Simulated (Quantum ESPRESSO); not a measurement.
**LaFeO3 with and without spin polarisation**

Aim: the moments that LaFeO3 holds when they start parallel.

Program: Quantum ESPRESSO 7.5. Level of theory: LDA; plane waves with GBRV 1.5 LDA potentials, no spin-orbit coupling. Results are calculated unless marked as measured.

The database entry behind the starting cell is an old determination (1943), so it need not match the best structure at ambient conditions.

### Step 1. The structure

Symmetry: Pm-3m, No. 221, cubic system. The conventional cell has a = 3.890 Å, b = 3.890 Å, c = 3.890 Å, α = 90.00°, β = 90.00°, γ = 90.00°. La has 12 O at 2.75 Å nearest. Nearest to Fe lie 6 O at 1.95 Å. Nearest to O lie 2 Fe at 1.95 Å and 4 La at 2.75 Å. Farther neighbours and most contacts between anions are not listed.

As a file:

```cif
data_structure
_symmetry_space_group_name_H-M 'Pm-3m'
_symmetry_Int_Tables_number 221
_cell_length_a 3.8900
_cell_length_b 3.8900
_cell_length_c 3.8900
_cell_angle_alpha 90.000
_cell_angle_beta 90.000
_cell_angle_gamma 90.000
_cell_volume 58.86
loop_
_atom_site_label
_atom_site_type_symbol
_atom_site_symmetry_multiplicity
_atom_site_Wyckoff_symbol
_atom_site_fract_x
_atom_site_fract_y
_atom_site_fract_z
_atom_site_occupancy
La1 La 1 a 0.00000 0.00000 0.00000 1
Fe1 Fe 1 b 0.50000 0.50000 0.50000 1
O1 O 3 c 0.50000 0.50000 0.00000 1
```

The cell comes from the Crystallography Open Database.

### Step 2. Run 1, typed as ferro +

The signs are those of the starting moments on the seeded atoms, the atoms that are given a moment.

ASE passes magmoms on as starting_magnetization. pw.x reads values of 1 or more as Bohr magnetons; where all are smaller, it reads them as fractions of the valence charge.

Input file pw.py:

```python
from ase import Atoms
from ase.calculators.espresso import Espresso, EspressoProfile

atoms = Atoms(['La', 'Fe', 'O', 'O', 'O'],
    cell=[[3.89, 0.0, 0.0],
         [0.0, 3.89, 0.0],
         [0.0, 0.0, 3.89]],
    scaled_positions=[[0.0, 0.0, 0.0],
         [0.5, 0.5, 0.5],
         [0.5, 0.5, 0.0],
         [0.0, 0.5, 0.5],
         [0.5, 0.0, 0.5]],
    pbc=True,
    magmoms=[0.0, 4.0, 0.0, 0.0, 0.0])
input_data = {
    'control': {'calculation': 'scf', 'prefix': 'pwscf', 'outdir': './tmp', 'disk_io': 'nowf', 'tprnfor': True, 'tstress': True},
    'system': {'ecutwfc': 40.0, 'ecutrho': 280.0, 'nbnd': 34, 'occupations': 'smearing', 'smearing': 'fd', 'degauss': 0.00999582, 'nspin': 2},
    'electrons': {'conv_thr': 1e-08, 'electron_maxstep': 150, 'mixing_beta': 0.3},
}
atoms.calc = Espresso(
    profile=EspressoProfile(command='mpirun -n 2 pw.x -nk 2', pseudo_dir='pseudo'),
    pseudopotentials={'O': 'o_lda_v1.2.uspp.F.UPF', 'Fe': 'fe_lda_v1.5.uspp.F.UPF', 'La': 'la_lda_v1.uspp.F.UPF'},
    input_data=input_data,
    kpts=(6, 6, 6),
    koffset=(0, 0, 0))
atoms.get_potential_energy()
energy = atoms.calc.results['free_energy']
print(f'free energy: {energy:.6f} eV')
print('site moments (muB):', atoms.get_magnetic_moments().round(3))
```

Input file espresso.pwi:

```
&CONTROL
   calculation      = 'scf'
   tstress          = .true.
   tprnfor          = .true.
   outdir           = './tmp'
   prefix           = 'pwscf'
   disk_io          = 'nowf'
   pseudo_dir       = 'pseudo'
/
&SYSTEM
   nbnd             = 34
   ecutwfc          = 40.0
   ecutrho          = 280.0
   occupations      = 'smearing'
   degauss          = 0.00999582
   smearing         = 'fd'
   nspin            = 2
   starting_magnetization(1) = 0.0
   starting_magnetization(2) = 4.0
   starting_magnetization(3) = 0.0
   ntyp             = 3
   nat              = 5
   ibrav            = 0
/
&ELECTRONS
   electron_maxstep = 150
   conv_thr         = 1e-08
   mixing_beta      = 0.3
/
&IONS
/
&CELL
/
&FCP
/
&RISM
/
ATOMIC_SPECIES
La  138.90547 la_lda_v1.uspp.F.UPF
Fe  55.845 fe_lda_v1.5.uspp.F.UPF
O  15.999 o_lda_v1.2.uspp.F.UPF

K_POINTS automatic
6 6 6  0 0 0

CELL_PARAMETERS angstrom
3.89000000000000 0.00000000000000 0.00000000000000
0.00000000000000 3.89000000000000 0.00000000000000
0.00000000000000 0.00000000000000 3.89000000000000

ATOMIC_POSITIONS angstrom
La  0.0000000000 0.0000000000 0.0000000000  
Fe  1.9450000000 1.9450000000 1.9450000000  
O  1.9450000000 1.9450000000 0.0000000000  
O  0.0000000000 1.9450000000 1.9450000000  
O  1.9450000000 0.0000000000 1.9450000000
```

Run with:

```console
> OMP_NUM_THREADS=1 python3 pw.py > pw.log
```

The program printed:

```text
free energy: -6120.572477 eV
site moments (muB): [-0.     2.537  0.091  0.091  0.091]

--- espresso.pwo ---
Program PWSCF v.7.5 starts

Warning: card &CELL ignored
Warning: card &FCP ignored
Warning: card &RISM ignored

     Message from routine setup:
     using ibrav=0 with symmetry is DISCOURAGED, use correct ibrav instead

     K-points division:     npool     =       2
     Subspace diagonalization in iterative solution of the eigenvalue problem:

     G-vector sticks info
     --------------------
     sticks:   dense  smooth     PW     G-vecs:    dense   smooth      PW
     Sum        1201     681    221                31439    13613    2373

     Using Slab Decomposition

     bravais-lattice index     =            0
     lattice parameter (alat)  =       7.3510  a.u.
     unit-cell volume          =     397.2331 (a.u.)^3
     number of atoms/cell      =            5
     number of atomic types    =            3
     number of electrons       =        45.00
     number of Kohn-Sham states=           34
     kinetic-energy cutoff     =      40.0000  Ry
     charge density cutoff     =     280.0000  Ry
     scf convergence threshold =      1.0E-08
     mixing beta               =       0.3000
     number of iterations used =            8  plain     mixing
     Exchange-correlation= SLA  PZ   NOGX NOGC
                           (   1   1   0   0   0   0   0)

     celldm(1)=   7.351035  celldm(2)=   0.000000  celldm(3)=   0.000000
     celldm(4)=   0.000000  celldm(5)=   0.000000  celldm(6)=   0.000000

     crystal axes: (cart. coord. in units of alat)
               a(1) = (   1.000000   0.000000   0.000000 )
               a(2) = (   0.000000   1.000000   0.000000 )
               a(3) = (   0.000000   0.000000   1.000000 )

     reciprocal axes: (cart. coord. in units 2 pi/alat)
               b(1) = (  1.000000  0.000000  0.000000 )
               b(2) = (  0.000000  1.000000  0.000000 )
               b(3) = (  0.000000  0.000000  1.000000 )

     PseudoPot. # 1 for La read from file:
     la_lda_v1.uspp.F.UPF
     Pseudo is Ultrasoft + core correction, Zval = 11.0
     Generated by new atomic code, or converted to UPF format
     Using radial grid of  995 points,  8 beta functions with:
                l(1) =   0
                l(2) =   0
                l(3) =   1
                l(4) =   1
                l(5) =   2
                l(6) =   2
                l(7) =   3
                l(8) =   3
     Q(r) pseudized with  8 coefficients,  rinner =    1.700   1.700   1.700
                                                       1.700   1.700   1.700
                                                       1.700

     PseudoPot. # 2 for Fe read from file:
     fe_lda_v1.5.uspp.F.UPF
     Pseudo is Ultrasoft + core correction, Zval = 16.0
     Generated by new atomic code, or converted to UPF format
     Using radial grid of  861 points,  6 beta functions with:
                l(1) =   0
                l(2) =   0
                l(3) =   1
                l(4) =   1
                l(5) =   2
                l(6) =   2
     Q(r) pseudized with  8 coefficients,  rinner =    1.000   1.000   1.000
                                                       1.000   1.000

     PseudoPot. # 3 for O  read from file:
     o_lda_v1.2.uspp.F.UPF
     Pseudo is Ultrasoft + core correction, Zval =  6.0
     Generated by new atomic code, or converted to UPF format
     Using radial grid of  737 points,  5 beta functions with:
                l(1) =   0
                l(2) =   0
                l(3) =   1
                l(4) =   1
                l(5) =   2
     Q(r) pseudized with  8 coefficients,  rinner =    0.900   0.900   0.900
                                                       0.900   0.900

     atomic species   valence    mass     pseudopotential
     La               11.00   138.90547     La( 1.00)
     Fe               16.00    55.84500     Fe( 1.00)
     O                 6.00    15.99900     O ( 1.00)

     Starting magnetic structure
     atomic species   magnetization
     La              0.000
     Fe              0.250
     O               0.000

     48 Sym. Ops., with inversion, found

   Cartesian axes

     site n.     atom                  positions (alat units)
         1        La     tau(   1) = (   0.0000000   0.0000000   0.0000000  )
         2        Fe     tau(   2) = (   0.5000000   0.5000000   0.5000000  )
         3        O      tau(   3) = (   0.5000000   0.5000000   0.0000000  )
         4        O      tau(   4) = (   0.0000000   0.5000000   0.5000000  )
         5        O      tau(   5) = (   0.5000000   0.0000000   0.5000000  )

     number of k points=    20  Fermi-Dirac smearing, width (Ry)=  0.0100
                       cart. coord. in units 2pi/alat
        k(    1) = (   0.0000000   0.0000000   0.0000000), wk =   0.0046296
        k(    2) = (   0.0000000   0.0000000   0.1666667), wk =   0.0277778
        k(    3) = (   0.0000000   0.0000000   0.3333333), wk =   0.0277778
        k(    4) = (   0.0000000   0.0000000  -0.5000000), wk =   0.0138889
        k(    5) = (   0.0000000   0.1666667   0.1666667), wk =   0.0555556
        [... 15 further k-points ...]

     Dense  grid:    31439 G-vectors     FFT dimensions: (  40,  40,  40)

     Smooth grid:    13613 G-vectors     FFT dimensions: (  30,  30,  30)

     Check: negative core charge=   -0.000021
     Generating pointlists ...
     new r_m :   0.2917 (alat units)  2.1442 (a.u.) for type    1
     new r_m :   0.2062 (alat units)  1.5162 (a.u.) for type    2
     new r_m :   0.2062 (alat units)  1.5162 (a.u.) for type    3

     Initial potential from superposition of free atoms

     starting charge      43.9713, renormalised to      45.0000

     negative rho (up, down):  4.263E-02 4.265E-02
     Starting wfcs are   45 randomized atomic wfcs

     Self-consistent Calculation

     iteration #  1     ecut=    40.00 Ry     beta= 0.30
     Davidson diagonalization with overlap
     ethr =  1.00E-02,  avg # of iterations =  2.0

     negative rho (up, down):  4.144E-02 4.142E-02

     total energy              =    -449.72867356 Ry
     estimated scf accuracy    <       0.64398044 Ry

     total magnetization       =     3.65 Bohr mag/cell
     absolute magnetization    =     3.65 Bohr mag/cell

     iteration #  2     ecut=    40.00 Ry     beta= 0.30
     Davidson diagonalization with overlap
     ethr =  1.43E-03,  avg # of iterations =  2.0

     negative rho (up, down):  3.962E-02 3.966E-02

     total energy              =    -449.82802060 Ry
     estimated scf accuracy    <       0.15881226 Ry

     total magnetization       =     3.22 Bohr mag/cell
     absolute magnetization    =     3.24 Bohr mag/cell

     iteration #  3     ecut=    40.00 Ry     beta= 0.30
     Davidson diagonalization with overlap
     ethr =  3.53E-04,  avg # of iterations =  2.4

     negative rho (up, down):  3.734E-02 3.707E-02

     total energy              =    -449.84879085 Ry
     estimated scf accuracy    <       0.03549158 Ry

     total magnetization       =     3.34 Bohr mag/cell
     absolute magnetization    =     3.37 Bohr mag/cell

     [... further iterations left out ...]

     iteration # 10     ecut=    40.00 Ry     beta= 0.30
     Davidson diagonalization with overlap
     ethr =  1.01E-08,  avg # of iterations =  4.0

     negative rho (up, down):  3.248E-02 3.150E-02

     total energy              =    -449.85381828 Ry
     estimated scf accuracy    <       0.00000407 Ry

     total magnetization       =     3.08 Bohr mag/cell
     absolute magnetization    =     3.12 Bohr mag/cell

     iteration # 11     ecut=    40.00 Ry     beta= 0.30
     Davidson diagonalization with overlap
     ethr =  9.05E-09,  avg # of iterations =  2.1

     negative rho (up, down):  3.248E-02 3.151E-02

     total energy              =    -449.85381895 Ry
     estimated scf accuracy    <       0.00000017 Ry

     total magnetization       =     3.08 Bohr mag/cell
     absolute magnetization    =     3.12 Bohr mag/cell

     iteration # 12     ecut=    40.00 Ry     beta= 0.30
     Davidson diagonalization with overlap
     ethr =  3.69E-10,  avg # of iterations =  3.3

     negative rho (up, down):  3.248E-02 3.151E-02

     total energy              =    -449.85381897 Ry
     estimated scf accuracy    <       0.00000030 Ry

     total magnetization       =     3.08 Bohr mag/cell
     absolute magnetization    =     3.12 Bohr mag/cell

     iteration # 13     ecut=    40.00 Ry     beta= 0.30
     Davidson diagonalization with overlap
     ethr =  3.69E-10,  avg # of iterations =  2.4

     negative rho (up, down):  3.247E-02 3.151E-02

     Magnetic moment per site  (integrated on atomic sphere of radius R)
     atom   1 (R=0.292)  charge=  7.3377  magn= -0.0003
     atom   2 (R=0.206)  charge= 13.0325  magn=  2.5374
     atom   3 (R=0.206)  charge=  5.3157  magn=  0.0912
     atom   4 (R=0.206)  charge=  5.3157  magn=  0.0912
     atom   5 (R=0.206)  charge=  5.3157  magn=  0.0912

     End of self-consistent calculation

     [... lines left out ...]
     the Fermi energy is    13.8030 ev

!    total energy              =    -449.85381903 Ry
     estimated scf accuracy    <          2.0E-09 Ry
     smearing contrib. (-TS)   =      -0.01028873 Ry
     internal energy E=F+TS    =    -449.84353030 Ry

     The total energy is F=E-TS. E is the sum of the following terms:
     one-electron contribution =    -194.85932170 Ry
     hartree contribution      =     125.95821785 Ry
     xc contribution           =     -99.33160163 Ry
     ewald contribution        =    -281.61082482 Ry

     total magnetization       =     3.08 Bohr mag/cell
     absolute magnetization    =     3.12 Bohr mag/cell

     convergence has been achieved in  13 iterations

     negative rho (up, down):  3.247E-02 3.151E-02

     Forces acting on atoms (cartesian axes, Ry/au):

     atom    1 type  1   force =     0.00000000    0.00000000    0.00000000
     atom    2 type  2   force =     0.00000000    0.00000000    0.00000000
     atom    3 type  3   force =     0.00000000    0.00000000    0.00000000
     atom    4 type  3   force =     0.00000000    0.00000000    0.00000000
     atom    5 type  3   force =     0.00000000    0.00000000    0.00000000

     Total force =     0.000000     Total SCF correction =     0.000000

     Computing stress (Cartesian axis) and pressure

     negative rho (up, down):  3.247E-02 3.151E-02
          total   stress  (Ry/bohr**3)                   (kbar)     P=     -152.52
  -0.00103684   0.00000000   0.00000000         -152.52        0.00        0.00
   0.00000000  -0.00103684   0.00000000            0.00     -152.52        0.00
   0.00000000   0.00000000  -0.00103684            0.00        0.00     -152.52

=------------------------------------------------------------------------------=
   JOB DONE.
=------------------------------------------------------------------------------=
```

Run time: 36 s. Hardware: 2 MPI ranks of Arm Neoverse V1, shared host; peak memory 0.61 GiB.

Spin moment in the atom's sphere by atom:

```tsv
atom	spin moment in the atom's sphere (μB)
La1	0.00
Fe2	2.54
O3	0.09
O4	0.09
O5	0.09
```

This step gave:

- smearing term TS: 0.1400 eV
- pressure: -15.25 GPa
- magnetization: 3.083 μB
- absolute magnetization: 3.123 μB
- final state: ferromagnetic

(Continued in part 2 of 2.)

[Logs and program files are shortened in this print: banners, set-up blocks, solver, clock and traceback lines can be left out without a mark of their own.]

[Logs are printed without paths, hosts, clocks, repeated set-up lines and the standing remarks that a program may print on its own settings, such as how far it seeks lower states.]

[Hosts, paths, dates, database ids (printed as entryN), source tags and the programs' standing remarks are cut or masked in the printed files.]

[Where a cell is said to come from a database of computed structures, the database is the Materials Project.]
